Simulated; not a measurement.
# How high a cutoff does the level of Bi_Se in Li2Se (Fm-3m) need?

Aim: the (0/−1) level of Bi_Se in Li2Se (Fm-3m) as a function of the plane-wave cutoff, with the cost of each choice. The model is a cell of 48 host atoms with 1 Se taken out and 1 Bi put in; the atoms are relaxed once and then held.

Main program and level: unnamed code; plane-wave PAW DFT; relaxations with PBE, then single points with PBE, on supercells at fixed charge in a uniform background.

**1. Starting point**

The cell holds 48 atoms: 32 Li, 15 Se and 1 Bi. Cell: a = 10.404 Å, b = 10.404 Å, c = 10.404 Å, α = 109.5°, β = 109.5°, γ = 109.5°. It derives from Li2Se (space group Fm-3m). Nearest the centre at fractional (0.500, 0.250, 0.250): Bi42 at 0.00 Å, Li25 at 2.60 Å, Li22 at 2.60 Å, Li26 at 2.60 Å, Li11 at 2.60 Å, Li10 at 2.60 Å, Li5 at 2.60 Å, Li31 at 2.60 Å. The cell carries charge −1.

Screening for the image-charge correction: ε∞ = 4.40, ε0 = 8.24, computed on the host (DFPT, PBEsol).

The cell's shortest repeat is 10.4 Å.

**2. Relaxing both charge states, PBE**

The study needs fixed structures, so each charge is relaxed once, at the zone centre alone, from small random displacements that break the symmetry of the site.

File qm1.relax/input.yaml:

```yaml
crystal:
  lattice:
    - [-6.00652485, 6.00652485, 6.00652485]
    - [6.00652485, -6.00652485, 6.00652485]
    - [6.00652485, 6.00652485, -6.00652485]
  atoms:
    - { symbol: Li, position: [0.0, 0.0, 0.25] }
    - { symbol: Li, position: [0.0, 0.25, 0.0] }
    - { symbol: Li, position: [0.0, 0.5, 0.75] }
    - { symbol: Li, position: [0.0, 0.75, 0.5] }
    - { symbol: Li, position: [0.25, 0.0, 0.0] }
    - { symbol: Li, position: [0.25, 0.25, 0.75] }
    - { symbol: Li, position: [0.25, 0.5, 0.5] }
    - { symbol: Li, position: [0.25, 0.75, 0.25] }
    - { symbol: Li, position: [0.5, 0.0, 0.75] }
    - { symbol: Li, position: [0.5, 0.25, 0.5] }
    - { symbol: Li, position: [0.5, 0.5, 0.25] }
    - { symbol: Li, position: [0.5, 0.75, 0.0] }
    - { symbol: Li, position: [0.75, 0.0, 0.5] }
    - { symbol: Li, position: [0.75, 0.25, 0.25] }
    - { symbol: Li, position: [0.75, 0.5, 0.0] }
    - { symbol: Li, position: [0.75, 0.75, 0.75] }
    - { symbol: Li, position: [0.0, 0.0, 0.75] }
    - { symbol: Li, position: [0.0, 0.25, 0.5] }
    - { symbol: Li, position: [0.0, 0.5, 0.25] }
    - { symbol: Li, position: [0.0, 0.75, 0.0] }
    - { symbol: Li, position: [0.25, 0.0, 0.5] }
    - { symbol: Li, position: [0.25, 0.25, 0.25] }
    - { symbol: Li, position: [0.25, 0.5, 0.0] }
    - { symbol: Li, position: [0.25, 0.75, 0.75] }
    - { symbol: Li, position: [0.5, 0.0, 0.25] }
    - { symbol: Li, position: [0.5, 0.25, 0.0] }
    - { symbol: Li, position: [0.5, 0.5, 0.75] }
    - { symbol: Li, position: [0.5, 0.75, 0.5] }
    - { symbol: Li, position: [0.75, 0.0, 0.0] }
    - { symbol: Li, position: [0.75, 0.25, 0.75] }
    - { symbol: Li, position: [0.75, 0.5, 0.5] }
    - { symbol: Li, position: [0.75, 0.75, 0.25] }
    - { symbol: Se, position: [0.0, 0.0, 0.0] }
    - { symbol: Se, position: [0.0, 0.25, 0.75] }
    - { symbol: Se, position: [0.0, 0.5, 0.5] }
    - { symbol: Se, position: [0.0, 0.75, 0.25] }
    - { symbol: Se, position: [0.25, 0.0, 0.75] }
    - { symbol: Se, position: [0.25, 0.25, 0.5] }
    - { symbol: Se, position: [0.25, 0.5, 0.25] }
    - { symbol: Se, position: [0.25, 0.75, 0.0] }
    - { symbol: Se, position: [0.5, 0.0, 0.5] }
    - { symbol: Se, position: [0.5, 0.25, 0.25] }
    - { symbol: Se, position: [0.5, 0.5, 0.0] }
    - { symbol: Se, position: [0.5, 0.75, 0.75] }
    - { symbol: Se, position: [0.75, 0.0, 0.25] }
    - { symbol: Se, position: [0.75, 0.25, 0.0] }
    - { symbol: Se, position: [0.75, 0.5, 0.75] }
    - { symbol: Se, position: [0.75, 0.75, 0.5] }
  supercell: [1, 1, 1]
  defects: [{ substitution: { at: 41, symbol: Bi } }]
total_charge: -1
basis:
  ecutwfc: 420
  xc_grid: 2
hamiltonian:
  xc: pbe
  pseudopotentials: { kind: paw, paw: { folder: soft_1 } }
kpoints:
  mp_grid: { grid: [1, 1, 1] }
scf:
  occupations: { method: fixed }
  max_iter: 80
output:
  forces: true
  charged_corrections:
    epsilon: 4.4
    static_epsilon: 8.24
    defect_position: [0.5, 0.25, 0.25]
relax:
  f_tol: 0.02
  max_steps: 60
  random_displacement: { amplitude: 0.05, seed: 6280 }
checkpoint:
  write: "../qm1.relax.run"
  compress: false
  write_wavefunctions: true
  write_every: 100000
```

Launch:

```console
$ dft run input.yaml --threads 8 --pin off --max-ram 17899MiB --backend cpu --events-out ev --progress --plain --runs-dir out
```

Numbers of over 12 decimals in the logs are rounded to 6 here.

The program printed:

```text
[... repeated set-up lines and file paths are left out, and long positions are rounded to six places ...]
Engine: dft, x86_64-unknown-linux-gnu
Pseudopotentials: kind: paw
Pseudopotential: Li, paw, valence charge 3, recommended cutoff 420 eV (normal), soft_1/Li.paw
Pseudopotential: Se, paw, valence charge 16, recommended cutoff 420 eV (normal), soft_1/Se.paw
Pseudopotential: Bi, paw, valence charge 15, recommended cutoff 420 eV (normal), soft_1/Bi.paw
Functional definition: PBE
  parameter kappa = 0.804
  parameter beta = 0.066725
  exchange = pbe_x(kappa = kappa, mu = beta*pi^2/3)
  correlation = pbe_c(beta = beta)
Crystal: 48 atoms, lattice volume = 866.822 Å³
Basis set: ecut = 420 eV, 16949 PW (Γ), exchange–correlation on 144×144×144 points (8 copies of the dense FFT grid, shifted against one another)
Bands: 224, of which v1, the nominal top of the filled ones, is band 176 counted from 1 (175 counted from 0)
Symmetry: 1 space group operations
k-points: 1
Non-local potential: Li, projectors of the file, l = 0: 3, l = 1: 2, l = 2: 1
Non-local potential: Se, projectors of the file, l = 0: 2, l = 1: 2, l = 2: 3, l = 3: 1
Non-local potential: Bi, projectors of the file, l = 0: 2, l = 1: 2, l = 2: 2, l = 3: 1
PAW form: soft (Blöchl's): semilocal exchange-correlation on the pseudo side does not see the compensation charge
PAW one-centre angular grid: Li, 110 points (default); XC on 96 Gauss nodes
PAW one-centre angular grid: Se, 590 points (default); XC on 64 Gauss nodes
PAW one-centre angular grid: Bi, 590 points (default); XC on 64 Gauss nodes
Initial density: superposition of atomic densities (chi_scale 0.1, normalization cell, long waves kept (reshape's long-wave potential 0.14 eV rms))
Initial wavefunctions: pseudopotential atomic-orbital guess
Functional: x = pbe(κ = 0.804, μ = 0.219515), c = pbe(β = 0.066725)
SCF iter   1: F=—  HF=-101040.265065 eV  |F-HF|=—  |Δ(HF+E_count)|=         —  Δρ=3.33e-2  dr2=1.34e1  ethr=3.10e-3  ⟨swp⟩=5.0  Hψ=631  notcnv=0  defer=44
preconditioner: auto → Resta (q_TF=auto, 2.348 Å⁻¹)  ε∞=3.0  [insulator: Δε(μ)=2.342 eV  Ē_g=10.076 eV  n_scr=200 (ndim 8)  ℏωp=14.3 eV  f_vac=0.000  ε∞_Penn≈3.0]
SCF iter   2: F=—  HF=-101037.191635 eV  |F-HF|=—  |Δ(HF+E_count)|=    3.07e0  Δρ=1.73e-2  dr2=3.24e0  ethr=3.10e-3  ⟨swp⟩=3.0  Hψ=271  notcnv=0  defer=45
SCF iter   3: F=—  HF=-101036.670760 eV  |F-HF|=—  |Δ(HF+E_count)|=   5.21e-1  Δρ=4.13e-3  dr2=2.57e-1  ethr=9.20e-4  ⟨swp⟩=3.0  Hψ=235  notcnv=0  defer=45
SCF iter   4: F=—  HF=-101036.701592 eV  |F-HF|=—  |Δ(HF+E_count)|=   3.08e-2  Δρ=1.39e-3  dr2=3.09e-2  ethr=7.31e-5  ⟨swp⟩=2.0  Hψ=414  notcnv=0  defer=46
SCF iter   5: F=—  HF=-101036.706442 eV  |F-HF|=—  |Δ(HF+E_count)|=   4.85e-3  Δρ=5.82e-4  dr2=3.74e-3  ethr=8.77e-6  ⟨swp⟩=2.0  Hψ=358  notcnv=0  defer=46
SCF iter   6: F=—  HF=-101036.712113 eV  |F-HF|=—  |Δ(HF+E_count)|=   5.67e-3  Δρ=1.40e-4  dr2=2.90e-4  ethr=1.06e-6  ⟨swp⟩=2.0  Hψ=246  notcnv=0  defer=46
SCF iter   7: F=—  HF=-101036.712778 eV  |F-HF|=—  |Δ(HF+E_count)|=   6.65e-4  Δρ=3.71e-5  dr2=1.57e-5  ethr=8.25e-8  ⟨swp⟩=2.0  Hψ=246  notcnv=0  defer=46
SCF iter   8: F=-101036.712826 eV  HF=-101036.712826 eV  |F-HF|=6.25e-8  |Δ(HF+E_count)|=   4.73e-5  Δρ=7.29e-6  dr2=6.44e-7  ethr=2.84e-9  ⟨swp⟩=4.0  Hψ=707  notcnv=0
SCF 1 converged in 8 iterations: F = -101036.712826 eV  dr2 = 6.44e-7
[...]
relax step   1: F+E_penalty+E_count = -101036.71282575 eV  Δ(F+E_penalty+E_count) = +0.000e0 eV  max|allowed force component| = 4.380e-1 eV/Å  Δτ_max = 0.0000 Å  (8 SCF iters, dr2 threshold 1.00e-5 eV, accepted)
[...]
relax step   2: F+E_penalty+E_count = -101036.90647226 eV  Δ(F+E_penalty+E_count) = -1.936e-1 eV  max|allowed force component| = 2.887e-1 eV/Å  Δτ_max = 0.1936 Å  (6 SCF iters, dr2 threshold 1.20e-5 eV, accepted)
[...]
relax step   4: F+E_penalty+E_count = -101037.07643625 eV  Δ(F+E_penalty+E_count) = -1.658e-7 eV  max|allowed force component| = 1.912e-2 eV/Å  Δτ_max = 0.0000 Å  (3 SCF iters, accepted)
NSCF: frozen V_eff on 1 k-points
[...]
SCF converged after 3 iterations
Free energy (F): -101037.076436 eV
Harris-Foulkes:  -101037.076436 eV  (|F-HF|=3.48e-8)
Internal energy: -101037.076436 eV  (E = F + TS)
E sigma→0 (E₀):  -101037.076436 eV
Fermi energy:    4.612446 eV
--- Per-component energies (eV) ---
  E_band       = -9176.130826
  E_kinetic    = 2489.410501
  E_local      = -50744.295409  (includes V_loc(G=0)·N_el)
  E_nonlocal   = -5540.205987
  E_hartree    = 25100.978294
  E_xc         = -1744.804137
  E_vxc        = -1897.045396  (∫ρ·V_xc dr)
  E_paw        = -43391.154717  (= ΣΔE_a)
  E_vpaw       = -3685.954717  (= ΣTr[D̂ρ^β])
  E_aug_tail   = 0.003538  (compensation charges beyond the density's cutoff)
  E_ewald      = -27207.008519
  E_smearing   = -0.000000  (= −TS)
  E_closure    = 0.000000  (closes the sum)
  E_deformation_potential = -12.204775  (in the stress; not in F)
  Σ components = -101037.076436   (vs F -101037.076436, Δ=0.00e0)
--- Forces (eV/Å), atoms counted from 1 ---
  atom   1  Li     0.00105896    -0.00885569    -0.00219801
  atom   2  Li     0.00517388    -0.00532858    -0.00676171
  [... 2 atoms left out ...]
  atom   5  Li     0.00428237    -0.00137395     0.00217187
  [... 4 atoms left out ...]
  atom  10  Li    -0.00055478    -0.00452538     0.00000566
  atom  11  Li    -0.00022961    -0.00163838     0.00012733
  [... 2 atoms left out ...]
  atom  14  Li     0.00276928    -0.00038157     0.00254799
  [... 7 atoms left out ...]
  atom  22  Li    -0.00491739     0.00296376    -0.00186050
  [... 2 atoms left out ...]
  atom  25  Li     0.00339527    -0.00195957     0.00145846
  atom  26  Li     0.00196352    -0.00120314    -0.00012798
  [... 4 atoms left out ...]
  atom  31  Li    -0.00082135     0.00270313    -0.00267870
  [... 10 atoms left out ...]
  atom  42  Bi     0.00244287     0.00054662     0.00165963
  atom  43  Se     0.00478926     0.00974512    -0.01106313
  [... 5 atoms left out ...]
  max |Σ_I F_I| component: 8.99e-6 eV/Å
--- Charged-cell corrections in eV (Makov–Payne, q = -1.000 e, ε = 8.240) ---
  F (periodic)     = -101037.076436  (uncorrected; the corrections below are reported, never added to it)
  E_corr1          = +0.264698  (monopole, q²α_M/2εL)
  F Makov-Payne    = -101036.811738  (F + E_corr1; no measured alignment; for a localised charge, not one spread in a band: unchecked)
  no potential alignment in this run, which stands beside a crystal: run the host's input off dft write-host-input, and read the two finished runs by dft place-levels (neither reads a slab, a wire or a sheet, whose cell leaves a vacuum)
--- Band table (eV) ---
  k-point 0: bands = ["-42.3187", "-42.3185", "-42.3166", "-42.3165", [... 216 left out ...] "10.9444", "10.9458", "10.9474", "10.9735"]
--- Relaxed structure (4 steps of the walk, 4 accepted, 0 SCFs on fresh bases) ---
  F+E_penalty+E_count = -101037.07643625 eV   max|allowed force component| = 1.912e-2 eV/Å
  atoms:
    - { symbol: Li, position: [0.001412, 0.000170, 0.250723] }
    - { symbol: Li, position: [0.001230, 0.250852, -0.000270] }
    [... 2 atoms left out ...]
    - { symbol: Li, position: [0.243523, -0.006204, -0.006479] }
    [... 4 atoms left out ...]
    - { symbol: Li, position: [0.500563, 0.250645, 0.507135] }
    - { symbol: Li, position: [0.500344, 0.507478, 0.250454] }
    [... 2 atoms left out ...]
    - { symbol: Li, position: [0.756678, 0.250351, 0.250110] }
    [... 7 atoms left out ...]
    - { symbol: Li, position: [0.243689, 0.251182, 0.250634] }
    [... 2 atoms left out ...]
    - { symbol: Li, position: [0.500266, -0.006207, 0.250150] }
    - { symbol: Li, position: [0.500576, 0.250926, -0.006184] }
    [... 4 atoms left out ...]
    - { symbol: Li, position: [0.756764, 0.507461, 0.506778] }
    [... 10 atoms left out ...]
    - { symbol: Bi, position: [0.500045, 0.250514, 0.250178] }
    - { symbol: Se, position: [0.500440, 0.504798, -0.003424] }
    [... 5 atoms left out ...]
```

The job ended after 7.7 s (8 threads of Intel Xeon at 2.60GHz (Ice Lake), shared host; peak memory 1.1 GiB; 45 s of CPU time).

The steps of the relaxation:

```csv
step,energy less that of the first step (eV),largest force component (eV/Å)
1,0.0000,0.4380
2,-0.1936,0.2887
3,-0.3636,0.0191
4,-0.3636,0.0191
```

The atoms that moved most (Å, from the sites as typed, ahead of the random displacement, the mean shift of all atoms taken out):

```csv
atom,dx,dy,dz,length
Li22,0.044,-0.041,-0.039,0.072
Li25,-0.043,0.040,-0.041,0.072
Li5,-0.042,-0.040,-0.042,0.071
Li10,0.039,0.043,-0.040,0.070
Li11,0.041,-0.040,0.040,0.070
Li26,-0.040,-0.039,0.042,0.069
Li14,-0.042,0.039,0.037,0.068
Li31,0.040,0.037,0.040,0.068
```

Neighbours of Bi42 at the end:

```csv
atom,distance (Å)
Li5,2.670
Li26,2.670
Li14,2.671
Li22,2.671
Li10,2.671
Li31,2.671
Li11,2.671
Li25,2.671
```

```csv
charge,moment set (μB),steps,largest displacement (Å),time
−1,0,4,0.07,7.7 s
0,1,8,0.19,34 s
```

The relaxation ends 7.6 meV an atom lower than the displaced start, with a largest force component of 0.019 eV/Å.

[end of part 1 of 2]

[Logs are printed without paths, hosts, clocks, repeated set-up lines and the standing remarks that a program may print on its own settings, such as how far it seeks lower states.]

[Hosts, paths, dates, database ids (printed as entryN), source tags and the programs' standing remarks are cut or masked in the printed files.]

[Where a table of states has a column of steps, it counts the stored structures, which are thinned; the runs took as many ionic steps or more.]

[For some hosts the program warned that the k-mesh of the response run may be too coarse for force constants and the static dielectric constant; such warnings are not shown here.]
